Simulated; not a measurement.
# V_Mg in MgSc2S4 (Fd-3m), charge +1, part 2 of 2

Aim: the structure, spin and electronic states of V_Mg in MgSc2S4 (Fd-3m) with charge +1. The model is a cell of 56 host atoms with 1 Mg taken out.

Plane-wave PAW DFT, PBEsol; relaxation and single points of a defect supercell at fixed charge in a uniform background.

So far: Set-up; Relaxing the atoms, PBEsol.

**3. Single point on the relaxed structure**

Level of this step: plane-wave PAW DFT, PBEsol; single point of a charged defect supercell on the structure relaxed with PBEsol.

Defect states can disperse in a cell of this size, so the energy is taken again at a 2×2×2 shifted mesh, on the relaxed structure. This run also reports how far each state near the gap is spread, and the spin density at the nuclei.

The sampling is now a 2×2×2 shifted mesh.

Input file qp1_M1.point/input.yaml:

```yaml
crystal:
  checkpoint: "../qp1_M1.relax.run"
  host: checkpoint
total_charge: 1
basis:
  ecutwfc: 420
  xc_grid: 2
hamiltonian:
  xc: pbesol
kpoints:
  mp_grid: { grid: [2, 2, 2], shift: [0.5, 0.5, 0.5] }
magnetization:
  spin_polarized: true
  initial_magnetization: 1
  spin_locking: { lock_magnetization: hard }
scf:
  occupations: { method: fermi_dirac, width: 0.01 }
  max_iter: 80
output:
  forces: true
  eigenvalues: true
  charged_corrections:
    epsilon: 6.61
    static_epsilon: 15.67
    defect_position: [0.25, 0.75, 0.75]
  eigenstates: { localisation: true }
  populations: true
  efg: {}
  band_densities: [{ bands: [v1, v1] }, { bands: [c1, c1] }]
  write_density: true
  write_potential: true
  volumetric_format: npy
checkpoint:
  read: "../qp1_M1.relax.run"
  write: "../qp1_M1.point.run"
  compress: false
  write_wavefunctions: false
  write_every: 100000
```

On the command line:

```
> dft run input.yaml --threads 4 --pin off --max-ram 14131MiB --backend cpu --events-out ev --progress --plain --runs-dir out
```

Numbers of over 12 decimals in the logs are rounded to 6 here.

The log of the run:

```text
[...]
crystal.checkpoint: the structure is that of <dir>, a `relax` run, at its step 7: its result, under pbesol at a charge of 1 e; 55 atoms read, 0 with a starting moment; crystal.structure_sha256 for this input is
[...]
Crystal: 55 atoms, lattice volume = 1184.527 Å³
Basis set: ecut = 420 eV, 23031 PW (Γ), exchange–correlation on 144×144×144 points (8 copies of the dense FFT grid, shifted against one another)
Bands: 274, of which v1, the nominal top of the filled ones, is band 219 counted from 1 (218 counted from 0)
Symmetry: 1 space group operations
[...]
k-points: 4 of 8 (time reversal used)
[...]
Stability of the state it starts from, as read at its close in the collinear treatment: not read negative (Ritz values of 1 − χ₀K, real part plus size of imaginary part, from 1.1 to 1.3, by its mixing steps under no symmetry); [...]
Starting moments: Σ|m| = 1 μB on 55 of 55 sites; this step starts from the density that it was given
[...]
iter 1 solved again at ethr=2.74e-5 eV; its pass at ethr=3.10e-3 eV (dr2=1.20e-1 eV) is discarded
[...]
SCF iter  11: F=-75585.384539 eV  HF=-75585.384539 eV  |F-HF|=3.35e-10  |Δ(HF+E_count)|=   1.06e-8  Δρ=2.27e-7 (↑1.91e-7 ↓2.27e-7)  dr2=3.54e-9  dr2_m=1.39e-10  M=1.000 μB ∫|m|=1.057 μB  ethr=1.27e-11  ⟨swp⟩=7.0  Hψ=10756  notcnv=0
SCF 1 converged in 11 iterations: F = -75585.384539 eV  dr2 = 3.54e-9
[...]
SCF converged after 11 iterations
[...]
Magnetization: 1.0000 μB (219.0000 up, 218.0000 down)
Absolute magnetization: 1.0596 μB (∫|ρ↑−ρ↓|, with the PAW one-centre terms)
[...]
Per-site moments (μB) at R_I (Å): [(0.000588365, 1.003819), (0.00048592, 1.003038), (0.000642088, 1.003665), [... 52 left out ...]
Free energy (F): -75585.384539 eV
[...]
Internal energy: -75585.371405 eV  (E = F + TS)
E sigma→0 (E₀):  -75585.377972 eV
Entropy (-TS):   -0.013134 eV (-0.239 meV/atom)
Fermi energy:    5.592962 (↑ 5.592962, ↓ 5.502768) eV
[...]
--- Forces (eV/Å), atoms counted from 1 ---
  atom   1  Mg     0.00801137    -0.00129866    -0.01752332
  atom   2  Mg    -0.00157300    -0.00276171    -0.02371885
  [... 5 atoms left out ...]
  atom   8  Sc    -0.01847606    -0.01535014    -0.02899922
  [... 2 atoms left out ...]
  atom  11  Sc    -0.01336132    -0.01807499    -0.02950864
  atom  12  Sc     0.01213718     0.02845035    -0.01277426
  atom  13  Sc    -0.04736692    -0.04705221     0.10989626
  [... 2 atoms left out ...]
  atom  16  Sc    -0.04867609     0.09652224    -0.03866840
  [... 6 atoms left out ...]
  atom  23  Sc     0.09612528    -0.04743774    -0.04025470
  [... 1 atom left out ...]
  atom  25  S      0.01824052    -0.00482076     0.00505957
  [... 11 atoms left out ...]
  atom  37  S      0.02147699     0.02498589    -0.01476917
  [... 3 atoms left out ...]
  atom  41  S      0.00517845     0.00614233     0.00243432
  [... 11 atoms left out ...]
  atom  53  S     -0.00017427     0.01495127     0.00388210
  [... 2 atoms left out ...]
  max |Σ_I F_I| component: 1.60e-5 eV/Å
--- PAW observables at the nuclei: V_zz in 10²¹ V/m², potentials from the cell's mean, atoms counted from 1 ---
  [... 14 lines on atoms farther from the defect left out ...]
  atom   8  Sc V_zz =    -0.650748   η = 0.2491   by run symmetry: allowed
            electrostatic potential = -2365.616342 V   contact ρ = 48427.264797 e/Å³   contact ρ_s (e/Å³): all electrons -0.016561, valence -0.017266
  [... 4 lines on atoms farther from the defect left out ...]
  atom  11  Sc V_zz =    -0.640613   η = 0.2457   by run symmetry: allowed
[...]
atom  12  Sc V_zz =    -0.781346   η = 0.3112   by run symmetry: allowed
[...]
atom  13  Sc V_zz =    -0.719103   η = 0.2539   by run symmetry: allowed
[...]
atom  16  Sc V_zz =    -0.744141   η = 0.2671   by run symmetry: allowed
[...]
atom  23  Sc V_zz =    -0.746207   η = 0.2489   by run symmetry: allowed
[...]
atom  25  S  V_zz =    +1.487079   η = 0.1115   by run symmetry: allowed
[...]
atom  37  S  V_zz =    +1.889397   η = 0.0325   by run symmetry: allowed
[...]
atom  41  S  V_zz =    +0.910372   η = 0.1470   by run symmetry: allowed
[...]
atom  53  S  V_zz =    +1.516562   η = 0.1111   by run symmetry: allowed
[...]
--- Charged-cell corrections in eV (Makov–Payne, q = +1.000 e, ε = 6.610 of the electrons, 15.670 with the ions) ---
[...]
E_corr1          = +0.292086  (monopole, q²α_M/2εL)
  F Makov-Payne    = n/a  (the rows are of the electrons' constant alone; dft place-levels tells what screens the charge)
[...]
--- Band table (eV; the first three rows and the last of 8) ---
[...]
[... further k-points left out ...]
--- Löwdin populations: 55 sites ---
  site symbol       q [e]    m [muB]
     0     Mg      8.5523    -0.0007
     1     Mg      8.5516    -0.0007
  [... 5 atoms left out ...]
     7     Sc     10.1809    -0.0029
  [... 2 atoms left out ...]
    10     Sc     10.1808    -0.0029
    11     Sc     10.1819    -0.0029
    12     Sc     10.1824    -0.0026
  [... 2 atoms left out ...]
    15     Sc     10.1823    -0.0025
  [... 6 atoms left out ...]
    22     Sc     10.1824    -0.0025
  [... 1 atom left out ...]
    24      S      6.4125     0.0622
  [... 11 atoms left out ...]
    36      S      6.4098     0.0607
  [... 3 atoms left out ...]
    40      S      6.4123     0.0535
  [... 11 atoms left out ...]
    52      S      6.4122     0.0621
  [... 2 atoms left out ...]
  spilling = 0.004823 (of n_electrons = 437.000000)
--- Band densities, each state counted as filled ---
  window                                       electrons  max residual (eV)  cut levels
  bands: [v1, v1]                    1.000000 + 1.000000             7.1e-5           0
  bands: [c1, c1]                    1.000000 + 1.000000             7.4e-5           0
```

Wall time 3.8 min (4 threads of Arm Neoverse V2, shared host); peak memory 6.1 GiB; 15 min of CPU time.

The column dr2 measures how far the density is from self-consistency, as an energy; F and HF (Harris–Foulkes) agree once it is small.

Under PBEsol at a 2×2×2 shifted mesh the largest force component on this structure is 0.11 eV/Å, so it isn't at rest in these settings.

States next to the filling edge at the first k-point, on the run's own zero (eigenstates.tsv). The participation number counts the atoms that a state is spread over, of 55; bands count from 0.

```
spin  band  energy (eV)  occupation  participation  largest share on  share
down   212        5.067        1.00           29.6               S25   0.08
down   213        5.070        1.00           28.7               S37   0.10
down   214        5.159        1.00            8.7               S41   0.31
down   215        5.262        1.00           32.8               S29   0.05
down   216        5.380        1.00           25.5               S41   0.08
down   217        5.382        1.00           25.2               S37   0.09
down   218        5.625        0.00           33.6               S25   0.07
down   219        5.630        0.00           33.1               S37   0.08
down   220        7.639        0.00           27.6              Sc10   0.09
down   221        7.705        0.00           27.4              Sc14   0.07
down   222        7.707        0.00           27.4              Sc22   0.07
  up   214        5.120        1.00            9.1               S41   0.30
  up   215        5.238        1.00           32.7               S29   0.05
  up   216        5.348        1.00           26.0               S41   0.08
  up   217        5.352        1.00           25.7               S37   0.08
  up   218        5.593        0.49           34.3               S25   0.06
  up   219        5.601        0.30           33.8               S37   0.07
  up   220        7.635        0.00           27.7              Sc10   0.09
  up   221        7.701        0.00           27.5              Sc14   0.07
  up   222        7.703        0.00           27.5              Sc22   0.07
  up   223        7.932        0.00           30.2              Sc13   0.05
  up   224        7.932        0.00           28.0              Sc13   0.08
```

Löwdin populations of the atoms near the centre, and their excess over far atoms of the same element, which can also hold differences between inequivalent host sites (the log counts sites from 0):

```
atom  distance from the centre (Å)  electrons  excess
 S41                          2.41      6.412  -0.246
 S25                          2.42      6.412  -0.246
 S53                          2.43      6.412  -0.246
 S37                          2.45      6.410  -0.248
Sc13                          4.32     10.182   0.014
Sc23                          4.32     10.182   0.014
Sc11                          4.32     10.181   0.012
Sc16                          4.32     10.182   0.014
```

The largest moments in the atoms' spheres: S25 0.04, S53 0.04, S37 0.04, S41 0.04, S49 0.02, S39 0.02 μB.

Isotropic hyperfine couplings from the contact spin densities (Fermi contact term with core polarisation, no dipolar part), the largest:

```
atom  isotope  distance from the centre (Å)  contact spin density (e/Å³)  A (MHz)
 Sc9     45Sc                          4.33                      -0.0167     -2.7
 Sc8     45Sc                          4.33                      -0.0166     -2.7
Sc11     45Sc                          4.32                      -0.0165     -2.7
Sc21     45Sc                          4.34                      -0.0163     -2.6
Sc17     45Sc                          4.34                      -0.0163     -2.6
Sc20     45Sc                          4.35                      -0.0160     -2.6
Sc19     45Sc                          4.35                      -0.0160     -2.6
Sc12     45Sc                          4.33                      -0.0157     -2.5
Sc15     45Sc                          4.34                      -0.0156     -2.5
Sc16     45Sc                          4.32                      -0.0151     -2.4
```

Spin density in the ac plane at fractional y = 0.750, through the centre, with atoms of Mg within 0.45 Å of it.

Ten even steps from '_' (-0.11 × 1e-3 e/Å³) to '@' (1.35 × 1e-3 e/Å³), each cell a mean:
```
____........________......__________........____......______
__..--++++--..__..::--==--::______::++**++--....::====--..__
__::==##%%++::....==**##**--..__..==##@@%%--__..==##%%++::__
__..==****==::....==##%%**--..__..--**##++::____--**##++::__
____::----::..__..::--==--..____..::::::..______..::--::..__
______......______........__________________________________
____..::::::..____..::::::..______......__________........__
__..--++++==::....--++**++--..____::====--..____::==++++::__
__::++%%%%**--..::==%%@@%%==..__..==##%%**::__..==##%%**--__
__::++####++::....--**##**--..__..==##%%**--__..==****==::__
__..::----::..____..::--::..______..------..__..::::::..____
____________________________________________________________
________....______________________......____________....____
____::==++==::____..::--::..____..::--::..________..::::::__
__::++%%@@**::____::++##**--..__..------::..____..::----::..
__::++%%##==..____--**@@%%==..__..::::::..______..::--::..__
__..--==--..______..--====::______......________........____
____....________________..__________________..______________
____......__________..::::..________________..______..______
__..--++++--..____::++##**--..____........______....::::..__
__::++@@%%++::____--**@@%%==..__..::--::....____..::----::__
__..==####++::__..::==++==::____..------....____..::----::..
____..::::::..____........______..::::....________........__
____________________________________________________________
```
Columns run along a (10.6 Å), rows up along c (10.6 Å). Atoms in or near the plane, at fractional coordinates: Mg at (0.75, 0.25).

Valence density in the ac plane at fractional y = 0.750, through the centre, with atoms of Mg within 0.45 Å of it. It is the smooth field of the valence electrons, not physical close to the nuclei.

Values in e/Å³, 13 rows by 16 columns, each cell a mean:
```
 0  0  0  0  0  0  0  0  0  0  0  0  0  0  0  0
 0  0  0  0  0  0  0  0  0  0  0  0  0  0  0  0
 0  0  0  0  0  0  0  0  0  0  0  0  0  0  0  0
 0  0  0  0  0  0  0  0  0  0  0  0  0  0  0  0
 0  0  0  0  0  0  0  0  0  0  0  0  0  0  0  0
 0  0  0  0  0  0  0  0  0  0  0  0  0  0  0  0
 0  0  0  0  0  0  0  0  0  0  0  0  0  0  0  0
 0  0  0  0  0  0  0  0  0  0  0  0  0  0  0  0
 0  0  0  0  0  0  0  0  0  0  0  0  0  0  0  0
 0  0  0  0  0  0  0  0  0  0  0  7 12  0  0  0
 0  0  0  0  0  0  0  0  0  0  0  1  2  0  0  0
 0  0  0  0  0  0  0  0  0  0  0  0  0  0  0  0
 0  0  0  0  0  0  0  0  0  0  0  0  0  0  0  0
```
Columns run along a (10.6 Å), rows up along c (10.6 Å). Atoms in or near the plane, at fractional coordinates: Mg at (0.75, 0.25).

Electrostatic potential energy in the ac plane at fractional y = 0.750, through the centre, with atoms of Mg within 0.45 Å of it. With pseudopotentials it is smooth inside the atoms' cores, unlike the true potential.

Ten even steps from '0' (2 eV) to '9' (12 eV), each cell a mean:
```
888888999888888877667787766678
888889999988888765445677543457
888889999988888753223566421246
888889999998888764223566422356
899999999999998875445676644567
899999999999999876666777666678
899999999999999876556777655667
899999999999998764334666533457
888889999988888753113566421246
888889999988888764224566532356
888889999988888876556777655567
888888888888888887777888877778
877667777766677888888888888888
765434676543457888878888887888
753213566421256887766655667788
764223566422357887753101246788
876445676654567888630000015788
877666777766678888620000004788
876656777666678888620000004788
765334566543467887641000025788
763213566421256887765323456788
764223566432356888777777777788
876555677654567888888888888888
887777888777778888888888888888
```
Columns run along a (10.6 Å; values clipped at the 3rd and 97th percentile), rows up along c (10.6 Å). Atoms in or near the plane, at fractional coordinates: Mg at (0.75, 0.25).

From the caveats of place-levels on the PBEsol run of this state at a 2×2×2 shifted mesh, each cut to its opening words:

- charge +1 (1 μB): it parts from the run at its places by a charge that spreads by about 4.1 Å along one vector (1.8 Å or more is wide), by its potential at epsilon 6.61, taken [...]
- charge +1 (1 μB): a band-filling correction moves a carrier to the host's band edge, which changes its energy by -0.042 eV
- charge +1 (1 μB): its displacements don't fall off away from the defect: farther atoms stand 0.014 Å off the host's places

**4. Results**

```json
{"charge": "+1", "total moment": "1.00 μB, locked in the input", "energy gained in the first finished relaxation of this state as set up": "0.60 eV, from the randomly displaced start", "largest displacement from the ideal sites": "0.07 Å", "atoms nearest to the centre": "S 2.41, S 2.42, S 2.43, S 2.45, Sc 4.32, Sc 4.32, Sc 4.32, Sc 4.32, Sc 4.33, Sc 4.33, Sc 4.33, Sc 4.34, Sc 4.34, Sc 4.34 Å", "states at the filling edge": "filled in part", "largest moment in an atom's sphere": "0.04 μB on S25; 2 others come within a tenth of that"}
```

At charge +1 the cell relaxes by 0.60 eV from its start (a figure that depends in part on that start) in its first finished relaxation; after the last one (PBEsol) atoms stand up to 0.07 Å from the ideal sites. place-levels (PBEsol) holds charge +1 at 1 μB (lowest) and 3 μB (0.21 eV over the lowest), and puts (+1/0) at 0.00 eV (with band filling) above the valence top, with a gap of 1.46 eV. The energy fell by 0.604 eV from the randomly displaced start; against the sites as typed, Sc13 ends farthest off, by 0.07 Å, once the mean shift is taken out. Against a neutral run at the same places, place-levels reads the difference in charge as wide (4.10 Å where it is widest against the cell, wide from 1.83 Å); the carrier so read can be that of either run. Under PBEsol at a 2×2×2 shifted mesh, some levels at the filling edge are filled in part, under a smearing of 0.01 eV. Under PBEsol at a 2×2×2 shifted mesh, the place-levels run that reads this state adds a band-filling term of -0.04 eV, which it does where it finds carriers beyond a band edge of the host. Under PBEsol the spin or a carrier reads as spread out; as far as it is, those hyperfine couplings shrink as the cell grows and aren't those of a centre alone. Limits: PBEsol makes the gap too small and tends to spread out bound carriers; force components of up to 0.11 eV/Å remain in a run at the final settings.

[Logs are printed without paths, hosts, clocks, repeated set-up lines and the standing remarks that a program may print on its own settings, such as how far it seeks lower states.]

[Hosts, paths, dates, database ids (printed as entryN), source tags and the programs' standing remarks are cut or masked in the printed files.]

[A defect's name tells the site on which it was built; relaxed atoms can leave that site.]

[For some hosts the program warned that the k-mesh of the response run may be too coarse for force constants and the static dielectric constant; such warnings are not shown here.]
